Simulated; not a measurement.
## Ta2CoO6: parallel and opposed starts

A self-consistent run ends on one state, which hangs on the start. Several orders of Ta2CoO6 are therefore started and their energies compared.

Method: PBEsol with U = 3.5 eV on Co d; plane-wave spin-polarised DFT, collinear, default PAW files, self-consistent single point.

## Step 1: The structure

Symmetry: P4_2/mnm, No. 136, tetragonal system. The conventional cell has a = 4.736 Å, b = 4.736 Å, c = 9.171 Å, α = 90.00°, β = 90.00°, γ = 90.00°. Ta has 6 O at 1.97 to 2.01 Å nearest. Nearest to Co lie 6 O at 2.08 to 2.10 Å. Nearest to O lie 2 Ta at 2.01 Å and 1 Co at 2.08 Å. O has 2 Ta at 1.97 to 1.99 Å and 1 Co at 2.10 Å nearest. Farther neighbours and most contacts between anions are not listed.

## Step 2: Run 1 (ferro ++)

The first start has every moment pointing the same way.

The input, input.yaml:

```yaml
crystal:
  lattice:
    - [4.7358, 0.0, 0.0]
    - [0.0, 4.7358, 0.0]
    - [0.0, 0.0, 9.1708]
  atoms:
    - { symbol: Ta, position: [0.0, 0.0, 0.3304] }
    - { symbol: Ta, position: [0.5, 0.5, 0.8304] }
    - { symbol: Ta, position: [0.5, 0.5, 0.1696] }
    - { symbol: Ta, position: [0.0, 0.0, 0.6696] }
    - { symbol: Co, position: [0.0, 0.0, 0.0], spin: 3.0 }
    - { symbol: Co, position: [0.5, 0.5, 0.5], spin: 3.0 }
    - { symbol: O, position: [0.3109, 0.3109, 0.0] }
    - { symbol: O, position: [0.1891, 0.8109, 0.5] }
    - { symbol: O, position: [0.6891, 0.6891, 0.0] }
    - { symbol: O, position: [0.8109, 0.1891, 0.5] }
    - { symbol: O, position: [0.2967, 0.2967, 0.3255] }
    - { symbol: O, position: [0.2033, 0.7967, 0.8255] }
    - { symbol: O, position: [0.7033, 0.7033, 0.3255] }
    - { symbol: O, position: [0.7967, 0.2033, 0.8255] }
    - { symbol: O, position: [0.7967, 0.2033, 0.1745] }
    - { symbol: O, position: [0.7033, 0.7033, 0.6745] }
    - { symbol: O, position: [0.2033, 0.7967, 0.1745] }
    - { symbol: O, position: [0.2967, 0.2967, 0.6745] }
magnetization:
  spin_polarized: true
kpoints:
  mp_grid: { grid: [8, 8, 4] }
hamiltonian:
  xc: pbesol
  hubbard: { sites: [{ species: Co, l: d, u_eff: 3.5 }] }
scf:
  occupations: { method: fermi_dirac, width: 0.1 }
checkpoint:
  write: ground.run
  compress: false
  write_wavefunctions: false
  write_every: 100000
```

The run is started by

```
dft run input.yaml --threads 32 --pin off --max-ram 92160MiB --backend cuda --events-out ev --progress --plain --runs-dir out --max-vram 78GiB
```

Numbers of over 12 decimals in the logs are rounded to 6 here.

The log of the run:

```text
Ta: projections on atomic orbitals take those of the free atom [Kr 4d10 4f14] 5s2 5p6 5d3 6s2, of charge +0.00 (hamiltonian.pseudopotentials.projection_atoms); the dataset's partial waves leave at most 6.0e-5 of an orbital's norm unspanned inside its sphere
Co: projections on atomic orbitals take those of the free atom [Ne] 3s2 3p6 3d7 4s2, of charge +0.00 (hamiltonian.pseudopotentials.projection_atoms); the dataset's partial waves leave at most 1.4e-6 of an orbital's norm unspanned inside its sphere
O: projections on atomic orbitals take those of the free atom [He] 2s2 2p4, of charge +0.00 (hamiltonian.pseudopotentials.projection_atoms); the dataset's partial waves leave at most 1.9e-8 of an orbital's norm unspanned inside its sphere
Engine: dft, aarch64-unknown-linux-gnu
Pseudopotentials: kind: paw
Pseudopotential: Ta, paw, valence charge 13, recommended cutoff 420 eV (normal), Ta.paw
Pseudopotential: Co, paw, valence charge 17, recommended cutoff 420 eV (normal), Co.paw
Pseudopotential: O, paw, valence charge 6, recommended cutoff 420 eV (normal), O.paw
Functional definition: PBEsol
  exchange = pbesol_x
  correlation = pbesol_c
concurrent solve slots: 30 of 32 are kept, ahead of what memory takes: no pass of the eigensolver takes more rounds on 30
[...]
Crystal: 18 atoms, lattice volume = 205.681 Å³
Basis set: ecut = 420 eV, 4031 PW (Γ)
Bands: 100, of which v1, the nominal top of the filled ones, is band 79 counted from 1 (78 counted from 0)
Symmetry: 16 space group operations
Space group: P42/mnm (ITA 136), of the structure as read, at distance tolerance 5.9e-5 Å
Magnetic group: BNS 136.495 (UNI 1155), of the structure as read, at distance tolerance 5.9e-5 Å
k-points: 45 of 256
Non-local potential: Ta, projectors of the file, l = 0: 3, l = 1: 2, l = 2: 2, l = 3: 1
Non-local potential: Co, projectors of the file, l = 0: 3, l = 1: 2, l = 2: 3, l = 3: 1
Non-local potential: O, projectors of the file, l = 0: 2, l = 1: 2, l = 2: 1
PAW form: soft (Blöchl's): semilocal exchange-correlation on the pseudo side does not see the compensation charge
PAW frozen core: Ta, regenerated for the run's functional, and the local potential with it (the file was generated under x = pbe(κ = 0.804, μ = 0.219515), c = pbe(β = 0.066725))
PAW frozen core: Co, regenerated for the run's functional, and the local potential with it (the file was generated under x = pbe(κ = 0.804, μ = 0.219515), c = pbe(β = 0.066725))
PAW frozen core: O, regenerated for the run's functional, and the local potential with it (the file was generated under x = pbe(κ = 0.804, μ = 0.219515), c = pbe(β = 0.066725))
PAW one-centre angular grid: Ta, 590 points (default); XC on 64 Gauss nodes
PAW one-centre angular grid: Co, 590 points (default); XC on 64 Gauss nodes
PAW one-centre angular grid: O, 110 points (default); XC on 64 Gauss nodes
Initial density: superposition of atomic densities (chi_scale 0.1, normalization cell, long waves kept (reshape's long-wave potential 0.00 eV rms))
Starting moments: Σ|m| = 6 μB on 2 of 18 sites
Initial wavefunctions: pseudopotential atomic-orbital guess
[...]
Functional: x = pbesol(κ = 0.804, μ = 0.123457), c = pbesol(β = 0.046)
SCF iter   1: F=—  HF=-56157.324604 eV  |F-HF|=—  |Δ(HF+E_count)|=         —  Δρ=1.90e-1 (↑4.74e-2 ↓1.90e-1)  dr2=9.79e1  dr2_m=1.08e1  M=3.858 μB ∫|m|=3.882 μB  β_m=0.30  ethr=3.10e-3  ⟨swp⟩=5.8  Hψ=31618  notcnv=0  defer=55
preconditioner: auto → Kerker (q_TF=auto, 2.611 Å⁻¹)  [metal: Δε(μ)=0.001 eV  Ē_g=11.488 eV  σ=0.100 eV  W_gap=0.00  n_scr=54 (ndim 8)  ℏωp=27.2 eV  f_vac=0.000  D(μ)=10.18/eV (n_scr^D=92)]
spin=Collinear: Kerker preconditioning applied to the charge; magnetization (m = ρ↑ − ρ↓) channel mixes plain (no charge-response kernel on spin).
SCF iter   2: F=—  HF=-56151.538699 eV  |F-HF|=—  |Δ(HF+E_count)|=    5.79e0  Δρ=6.47e-2 (↑3.13e-2 ↓6.47e-2)  dr2=7.48e0  dr2_m=1.27e0  M=6.000 μB ∫|m|=6.062 μB  β_m=1.00  ethr=3.10e-3  ⟨swp⟩=3.1  Hψ=20050  notcnv=0  defer=1023
[...]
SCF iter   4: F=—  HF=-56151.479846 eV  |F-HF|=—  |Δ(HF+E_count)|=   8.35e-1  Δρ=1.71e-2 (↑1.32e-2 ↓1.71e-2)  dr2=1.01e0  dr2_m=1.02e-1  M=5.999 μB ∫|m|=6.066 μB  β_m=0.30  ethr=1.69e-3  ⟨swp⟩=2.1  Hψ=17955  notcnv=0  defer=513
Mixer restart at iter 4: flushing history
spin-set hold released at iteration 4 (site moments contracting): the magnetisation degrees of freedom join the quasi-Newton model from the next iteration; the mixer history was flushed
SCF iter   5: F=—  HF=-56151.950330 eV  |F-HF|=—  |Δ(HF+E_count)|=   4.70e-1  Δρ=1.32e-2 (↑6.33e-3 ↓1.32e-2)  dr2=2.67e-1  dr2_m=1.05e-1  M=6.000 μB ∫|m|=6.081 μB  β_m=0.54  ethr=6.38e-4  ⟨swp⟩=2.0  Hψ=16192  notcnv=0  defer=694
[...]
SCF iter  15: F=-56153.007382 eV  HF=-56153.007382 eV  |F-HF|=1.40e-9  |Δ(HF+E_count)|=   5.21e-8  Δρ=1.57e-6 (↑1.19e-6 ↓1.57e-6)  dr2=1.49e-8  dr2_m=2.99e-10  M=6.000 μB ∫|m|=6.063 μB  ethr=6.33e-11  ⟨swp⟩=2.6  Hψ=16734  notcnv=0
SCF 1 converged in 15 iterations: F = -56153.007382 eV  dr2 = 1.49e-8
  greatest PAW one-centre occupation: 1.004 electrons in one spin orbital (limit 2), on the Co atom at site 4 (counted from 0), in its partial waves of l = 1
concurrent solve slots: 30 of 32 are kept, ahead of what memory takes: no pass of the eigensolver takes more rounds on 30
[...]
Symmetry: 8 space group operations
k-points: 75 of 256
[...]
Starting moments: Σ|m| = 6 μB on 2 of 18 sites; this step starts from the density that it was given
[...]
iter 1 solved again at ethr=9.36e-12 eV; its pass at ethr=6.33e-7 eV (dr2=1.48e-8 eV) is discarded
SCF iter   1: F=—  HF=-56153.007382 eV  |F-HF|=—  |Δ(HF+E_count)|=         —  Δρ=1.59e-6 (↑1.22e-6 ↓1.59e-6)  dr2=1.50e-8  dr2_m=2.91e-10  M=6.000 μB ∫|m|=6.063 μB  ethr=9.36e-12  ⟨swp⟩=1.0  Hψ=68586  notcnv=0
preconditioner: auto → Resta (q_TF=auto, 2.611 Å⁻¹)  ε∞=6.7  [insulator: Δε(μ)=2.640 eV  Ē_g=11.359 eV  σ=0.100 eV  W_gap=1.00  n_scr=54 (ndim 8)  ℏωp=27.2 eV  f_vac=0.035  D(μ)=0.00/eV (n_scr^D=0)  ε∞_Penn≈6.7]
spin=Collinear: Resta preconditioning applied to the charge; magnetization (m = ρ↑ − ρ↓) channel mixes plain (no charge-response kernel on spin).
SCF iter   2: F=—  HF=-56153.007381 eV  |F-HF|=—  |Δ(HF+E_count)|=   7.63e-8  Δρ=1.17e-5 (↑9.98e-6 ↓1.17e-5)  dr2=9.14e-7  dr2_m=8.67e-9  M=6.000 μB ∫|m|=6.063 μB  ethr=6.33e-7  ⟨swp⟩=1.0  Hψ=40050  notcnv=0
SCF iter   3: F=-56153.007381 eV  HF=-56153.007381 eV  |F-HF|=2.34e-8  |Δ(HF+E_count)|=   6.84e-8  Δρ=2.30e-6 (↑2.16e-6 ↓2.30e-6)  dr2=2.41e-8  dr2_m=7.55e-10  M=6.000 μB ∫|m|=6.063 μB  ethr=6.33e-11  ⟨swp⟩=1.7  Hψ=31986  notcnv=0
an SCF along what the orbitals of the run's state read of its open shells (or to have them read: on a GPU, or by another smearing), with 8 of the crystal's symmetry operations given up (75 k-points in place of 45), reached no lower state that the run goes on to. This is no proof of a minimum
concurrent solve slots: 28 of 32 are kept, ahead of what memory takes: no pass of the eigensolver takes more rounds on 28
[...]
iter 1 solved again at ethr=9.36e-12 eV; its pass at ethr=6.33e-7 eV (dr2=1.48e-8 eV) is discarded
SCF iter   1: F=—  HF=-56153.007382 eV  |F-HF|=—  |Δ(HF+E_count)|=         —  Δρ=1.59e-6 (↑1.22e-6 ↓1.59e-6)  dr2=1.50e-8  dr2_m=2.91e-10  M=6.000 μB ∫|m|=6.063 μB  ethr=9.36e-12  ⟨swp⟩=1.0  Hψ=49488  notcnv=0
[...]
SCF iter   2: F=—  HF=-56153.007381 eV  |F-HF|=—  |Δ(HF+E_count)|=   1.21e-7  Δρ=1.05e-5 (↑8.70e-6 ↓1.05e-5)  dr2=6.97e-7  dr2_m=8.44e-9  M=6.000 μB ∫|m|=6.063 μB  ethr=6.33e-7  ⟨swp⟩=1.0  Hψ=28836  notcnv=0
SCF iter   3: F=-56153.007381 eV  HF=-56153.007381 eV  |F-HF|=2.21e-8  |Δ(HF+E_count)|=   1.13e-7  Δρ=2.24e-6 (↑2.06e-6 ↓2.24e-6)  dr2=2.30e-8  dr2_m=7.47e-10  M=6.000 μB ∫|m|=6.063 μB  ethr=6.33e-11  ⟨swp⟩=1.2  Hψ=22429  notcnv=0
an SCF along what the orbitals of the run's state read of its open shells (or to have them read: on a GPU, or by another smearing), with 8 of the crystal's symmetry operations given up (54 k-points in place of 45), reached no lower state that the run goes on to. This is no proof of a minimum
SCF converged after 15 iterations
Magnetization: 6.0000 μB (82.0000 up, 76.0000 down)
Absolute magnetization: 6.0600 μB (∫|ρ↑−ρ↓|, with the PAW one-centre terms)
Spin contamination: 0.0148 ħ² per cell (⟨S²⟩ above its minimum at these occupations)
Per-site moments (μB) at R_I (Å): [(0.012255, 0.814418), (0.012255, 0.814418), (0.012255, 0.814418), (0.012255, 0.814418), (2.562312, 0.858921), (2.562312, 0.858921), (0.029011, 0.827384), (0.029011, 0.827384), (0.029011, 0.827384), (0.029011, 0.827384), (0.034542, 0.814418), (0.034542, 0.814418), (0.034542, 0.814418), (0.034542, 0.814418), (0.034542, 0.814418), (0.034542076684 [...]
Free energy (F): -56153.007382 eV
Harris-Foulkes:  -56153.007382 eV  (|F-HF|=1.40e-9)
Internal energy: -56153.007378 eV  (E = F + TS)
E sigma→0 (E₀):  -56153.007380 eV
Entropy (-TS):   -0.000003 eV (-0.000 meV/atom)
Fermi energy:    11.207388 eV
--- Per-component energies (eV) ---
  E_band       = -1548.702671
  E_kinetic    = 4428.760548
  E_local      = -14715.871946  (includes V_loc(G=0)·N_el)
  E_nonlocal   = 1580.479392
  E_hartree    = 5687.162703
  E_xc         = -2041.932514
  E_vxc        = -2325.168076  (∫ρ·V_xc dr)
  E_hubbard    = 1.194171  (on-site DFT+U / exact-exchange correction)
  E_vhub       = -22.973272  (the Hubbard potential's part of the band-sum identity)
  E_paw        = -37889.944480  (= ΣΔE_a)
  E_vpaw       = -1868.284290  (= ΣTr[D̂ρ^β])
  E_aug_tail   = 0.029413  (compensation charges beyond the density's cutoff)
  E_ewald      = -13204.539546
  E_core_change = 1.654879  (= ΣΔE_core)
  E_smearing   = -0.000003  (= −TS)
  E_closure    = 0.000000  (closes the sum)
  Σ components = -56153.007382   (vs F -56153.007382, Δ=0.00e0)
Occupation matrices written to <dir>
```

It took 19 s on 1 × NVIDIA GB200 with 32 threads of Arm Neoverse V2, shared host; peak memory 4.8 GiB; 4.4 min of CPU time.

Reading the cycles: dr2 is the Hartree energy of the density residual (eV), the measure of convergence; HF is the Harris–Foulkes estimate of the energy, which meets the free energy F at convergence.

Site moment by atom:

| atom | site moment (μB) |
| --- | --- |
| Ta1 | 0.01 |
| Ta2 | 0.01 |
| Ta3 | 0.01 |
| Ta4 | 0.01 |
| Co5 | 2.56 |
| Co6 | 2.56 |
| O7 | 0.03 |
| O8 | 0.03 |
| O9 | 0.03 |
| O10 | 0.03 |
| O11 | 0.03 |
| O12 | 0.03 |
| O13 | 0.03 |
| O14 | 0.03 |
| O15 | 0.03 |
| O16 | 0.03 |
| O17 | 0.03 |
| O18 | 0.03 |

The run ends ferromagnetic, with moments up to 2.56 μB.

## Step 3: Order 2, typed as antiferro +−

Now an order with opposed moments, at the same cutoff and smearing.

To compare like with like, the orbital state of the lowest run so far is carried over.

Edit input.yaml of step 2 so:

```diff
@@ -11,3 +11,3 @@
     - { symbol: Co, position: [0.0, 0.0, 0.0], spin: 3.0 }
-    - { symbol: Co, position: [0.5, 0.5, 0.5], spin: 3.0 }
+    - { symbol: Co, position: [0.5, 0.5, 0.5], spin: -3.0 }
     - { symbol: O, position: [0.3109, 0.3109, 0.0] }
@@ -30,5 +30,38 @@
   xc: pbesol
-  hubbard: { sites: [{ species: Co, l: d, u_eff: 3.5 }] }
+  hubbard:
+    occupation_matrices:
+      a4_more:
+        matrix:
+          - [0.9931, 0.0, 0.0, 0.0, 0.0017]
+          - [0.0, 0.9932, 0.003, 0.0, 0.0]
+          - [0.0, 0.003, 0.9932, 0.0, 0.0]
+          - [0.0, 0.0, 0.0, 0.9974, 0.0]
+          - [0.0017, 0.0, 0.0, 0.0, 0.9863]
+      a4_less:
+        matrix:
+          - [0.5018, 0.0, 0.0, 0.0, 0.4208]
+          - [0.0, 0.5645, 0.4256, 0.0, 0.0]
+          - [0.0, 0.4256, 0.5645, 0.0, 0.0]
+          - [0.0, 0.0, 0.0, 0.0432, 0.0]
+          - [0.4208, 0.0, 0.0, 0.0, 0.609]
+      a5_more:
+        matrix:
+          - [0.9931, 0.0, 0.0, 0.0, -0.0017]
+          - [0.0, 0.9932, -0.003, 0.0, 0.0]
+          - [0.0, -0.003, 0.9932, 0.0, 0.0]
+          - [0.0, 0.0, 0.0, 0.9974, 0.0]
+          - [-0.0017, 0.0, 0.0, 0.0, 0.9863]
+      a5_less:
+        matrix:
+          - [0.5018, 0.0, 0.0, 0.0, -0.4208]
+          - [0.0, 0.5645, -0.4256, 0.0, 0.0]
+          - [0.0, -0.4256, 0.5645, 0.0, 0.0]
+          - [0.0, 0.0, 0.0, 0.0432, 0.0]
+          - [-0.4208, 0.0, 0.0, 0.0, 0.609]
+    sites:
+      - { site: 4, l: d, u_eff: 3.5, starting_ns: [{ spin: up, occupation_matrix: a4_more }, { spin: down, occupation_matrix: a4_less }] }
+      - { site: 5, l: d, u_eff: 3.5, starting_ns: [{ spin: up, occupation_matrix: a5_less }, { spin: down, occupation_matrix: a5_more }] }
 scf:
   occupations: { method: fermi_dirac, width: 0.1 }
+  lower_state_search: "off"
 checkpoint:
```

The log of the run:

```text
[...]
device memory: the entry about to start is reckoned to put 21.6 GiB on a device that reports 118.7 GiB free (of which the cap on the GPU budget leaves the run 78.0 GiB)
GPU FFT provider: cuFFT
GPU libraries: cuBLAS 13.8.1, cuFFT 12.4.0, cuSOLVER 12.3.2
GPU matrix products: emulated (plane waves: as basis.precision tells), large ones in fixed point in workspaces of 1.00 GiB
Crystal: 18 atoms, lattice volume = 205.681 Å³
Basis set: ecut = 420 eV, 4031 PW (Γ)
Bands: 100, of which v1, the nominal top of the filled ones, is band 79 counted from 1 (78 counted from 0)
Symmetry: 8 space group operations
[...]
k-points: 63 of 256
[...]
Starting moments: Σ|m| = 6 μB on 2 of 18 sites
Starting magnetic order: altermagnet, d-wave, planar spin-momentum locking; spin-degenerate planes through Γ normal to [0 1 0], [1 0 0] of the run's lattice
[...]
GPU buffer pool allocated for 65536 grid points (all kernels)
GPU transforms: local potential and band sums: pruned to the plane-wave sphere, on 32×32×64
[...]
SCF iter   1: F=—  HF=-56157.516747 eV  |F-HF|=—  |Δ(HF+E_count)|=         —  Δρ=9.45e-2 (↑9.45e-2 ↓9.45e-2)  dr2=4.94e1  dr2_m=3.45e0  M=0.000 μB ∫|m|=4.939 μB  β_m=0.30  ethr=3.10e-3  ⟨swp⟩=5.0  Hψ=41590  notcnv=0  defer=771
[...]
SCF iter  14: F=-56153.006714 eV  HF=-56153.006714 eV  |F-HF|=4.70e-9  |Δ(HF+E_count)|=   4.94e-8  Δρ=2.27e-6 (↑2.26e-6 ↓2.27e-6)  dr2=2.10e-8  dr2_m=2.34e-9  M=-0.000 μB ∫|m|=5.982 μB  ethr=6.33e-11  ⟨swp⟩=3.0  Hψ=32044  notcnv=0
SCF 1 converged in 14 iterations: F = -56153.006714 eV  dr2 = 2.10e-8
[...]
SCF converged after 14 iterations
Magnetization: -0.0000 μB (79.0000 up, 79.0000 down)
Absolute magnetization: 5.9788 μB (∫|ρ↑−ρ↓|, with the PAW one-centre terms)
[...]
Per-site moments (μB) at R_I (Å): [(-0.010145, 0.814418), (0.010145, 0.814418), (0.010145, 0.814418), (-0.010145, 0.814418), (2.561570, 0.858921), (-2.561571, 0.858921), (0.027419, 0.827384), (-0.027419, 0.827384), (0.027419, 0.827384), (-0.027419, 0.827384), (-0.027175, 0.814418), (0.027175, 0.814418), (-0.027175, 0.814418), (0.027175, 0.814418), (0.027175, 0.814418), (-0.027175, 0.814418), (0.027175, 0.814418), (-0.027175, 0.814418)]
Free energy (F): -56153.006714 eV
[...]
Internal energy: -56153.006711 eV  (E = F + TS)
E sigma→0 (E₀):  -56153.006712 eV
Entropy (-TS):   -0.000003 eV (-0.000 meV/atom)
Fermi energy:    11.212978 eV
[...]
--- Specified on-site occupations, and those of the state reported ---
  electrons in the specified blocks: 14.4924 specified, 14.4928 found
  site 4 (l=d) ↓: largest change of an orbital's occupation 0.0006; electrons 2.2830 specified, 2.2835 found; spectral distance 0.0005
  site 5 (l=d) ↑: largest change of an orbital's occupation 0.0006; electrons 2.2830 specified, 2.2835 found; spectral distance 0.0005
[...]
Occupation matrices written to <dir>
```

It took 2.9 s on 1 × NVIDIA GB200 with 32 threads; peak memory 1.4 GiB; 12 s of CPU time.

Site moment by atom:

| atom | site moment (μB) |
| --- | --- |
| Ta1 | -0.01 |
| Ta2 | 0.01 |
| Ta3 | 0.01 |
| Ta4 | -0.01 |
| Co5 | 2.56 |
| Co6 | -2.56 |
| O7 | 0.03 |
| O8 | -0.03 |
| O9 | 0.03 |
| O10 | -0.03 |
| O11 | -0.03 |
| O12 | 0.03 |
| O13 | -0.03 |
| O14 | 0.03 |
| O15 | 0.03 |
| O16 | -0.03 |
| O17 | 0.03 |
| O18 | -0.03 |

The run ends antiferromagnetic, with moments up to 2.56 μB.

(Continued in part 2 of 3.)

[Logs and program files are shortened in this print: banners, set-up blocks, solver, clock and traceback lines can be left out without a mark of their own.]

[Logs are printed without paths, hosts, clocks, repeated set-up lines and the standing remarks that a program may print on its own settings, such as how far it seeks lower states.]

[Hosts, paths, dates, database ids (printed as entryN), source tags and the programs' standing remarks are cut or masked in the printed files.]

[Where a cell is said to come from a database of computed structures, the database is the Materials Project.]
